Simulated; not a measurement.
# La2O3 (P-3m1): gap on mesh against volume, fitted and tested on a withheld row

System: La2O3 (P-3m1), 3 O and 2 La in the cell. From the study “Phonons of La2O3 (P-3m1) against volume”.

Method: DFT LDA, scalar-relativistic, plane waves, PAW; PAW set soft_1. Settings shared by all rows: cutoff 420 eV, 9×9×4 k-mesh. Spin-orbit coupling is left out, which can matter for the heavy elements here. The PAW files were made for PBE; the program adapts parts of them to the functional of the run, but their partial waves stay those of PBE, an approximation that was not tested in this session. Only the zone centre was solved, so an instability at another wavevector cannot show here.

Each row is one cell with its response, relaxed at fixed volume as far as symmetry leaves anything free; energies are extrapolated to zero smearing, and E0 is that at rest; the axis is the Cartesian z axis of the cell; shape and atoms are relaxed in each cell where symmetry leaves them free.

The table, with one value held back:

```tsv
volume (Å³/atom)	gap on mesh (eV)
13.987	3.66467
14.298	3.69520
14.609	3.72260
14.92	3.74280
15.231	3.75570
15.386	3.75905
15.541	?
15.852	3.75926
16.163	3.75110
16.474	3.73700
```

Fit the rows given and predict the gap on mesh at volume = 15.541 Å³/atom.

**Law.** While the same band edges bound the gap, it moves smoothly with the deformation; a parabola in u = ln(V/15.386) holds the slope and its change. In symbols, E_g = c0 + c1 u + c2 u², with gap on mesh in eV.

**Fit.** Least squares on 9 rows gives c0 = 3.75813, c1 = 0.246327 and c2 = -7.93369.

```tsv
volume (Å³/atom)	u	computed	fit	computed − fit
13.987	-0.09533	3.66467	3.662548	0.002122
14.298	-0.073338	3.69520	3.697393	-0.002193
14.609	-0.05182	3.72260	3.724061	-0.001461
14.92	-0.030755	3.74280	3.743050	-0.000250
15.231	-0.010125	3.75570	3.754823	0.000877
15.386	0	3.75905	3.758130	0.000920
15.852	0.029838	3.75926	3.758417	0.000843
16.163	0.049267	3.75110	3.751009	0.000091
16.474	0.068325	3.73700	3.737923	-0.000923
```

The slope at u = 0 is 0.246 eV per unit of ln V, the volume deformation potential of the gap.

**Prediction.** At volume = 15.541 Å³/atom, u = 0.010024, so the law predicts 3.759802 eV. The computed value is 3.76070 eV, 0.000898 above the prediction (under 0.1 % of it). The row lies between fitted rows, so this is an interpolation. The miss is smaller than the rms residual of the fit, 0.001278.

Measured cost of this study's runs, whether or not they are used above (LDA, La2O3, 5 atoms, k-mesh 9×9×4, cutoff 420 eV), all on 4 threads of Arm Neoverse V2, shared host:

| run | runs | wall time |
| --- | --- | --- |
| cell relaxation | 11 | 5.2 to 17 s each |
| DFPT phonons and Raman tensors | 1 | 6.2 min |
| DFPT phonons | 9 | 79 to 89 s each |

[Logs are printed without paths, hosts, clocks, repeated set-up lines and the standing remarks that a program may print on its own settings, such as how far it seeks lower states.]

[Hosts, paths, dates, database ids (printed as entryN), source tags and the programs' standing remarks are cut or masked in the printed files.]
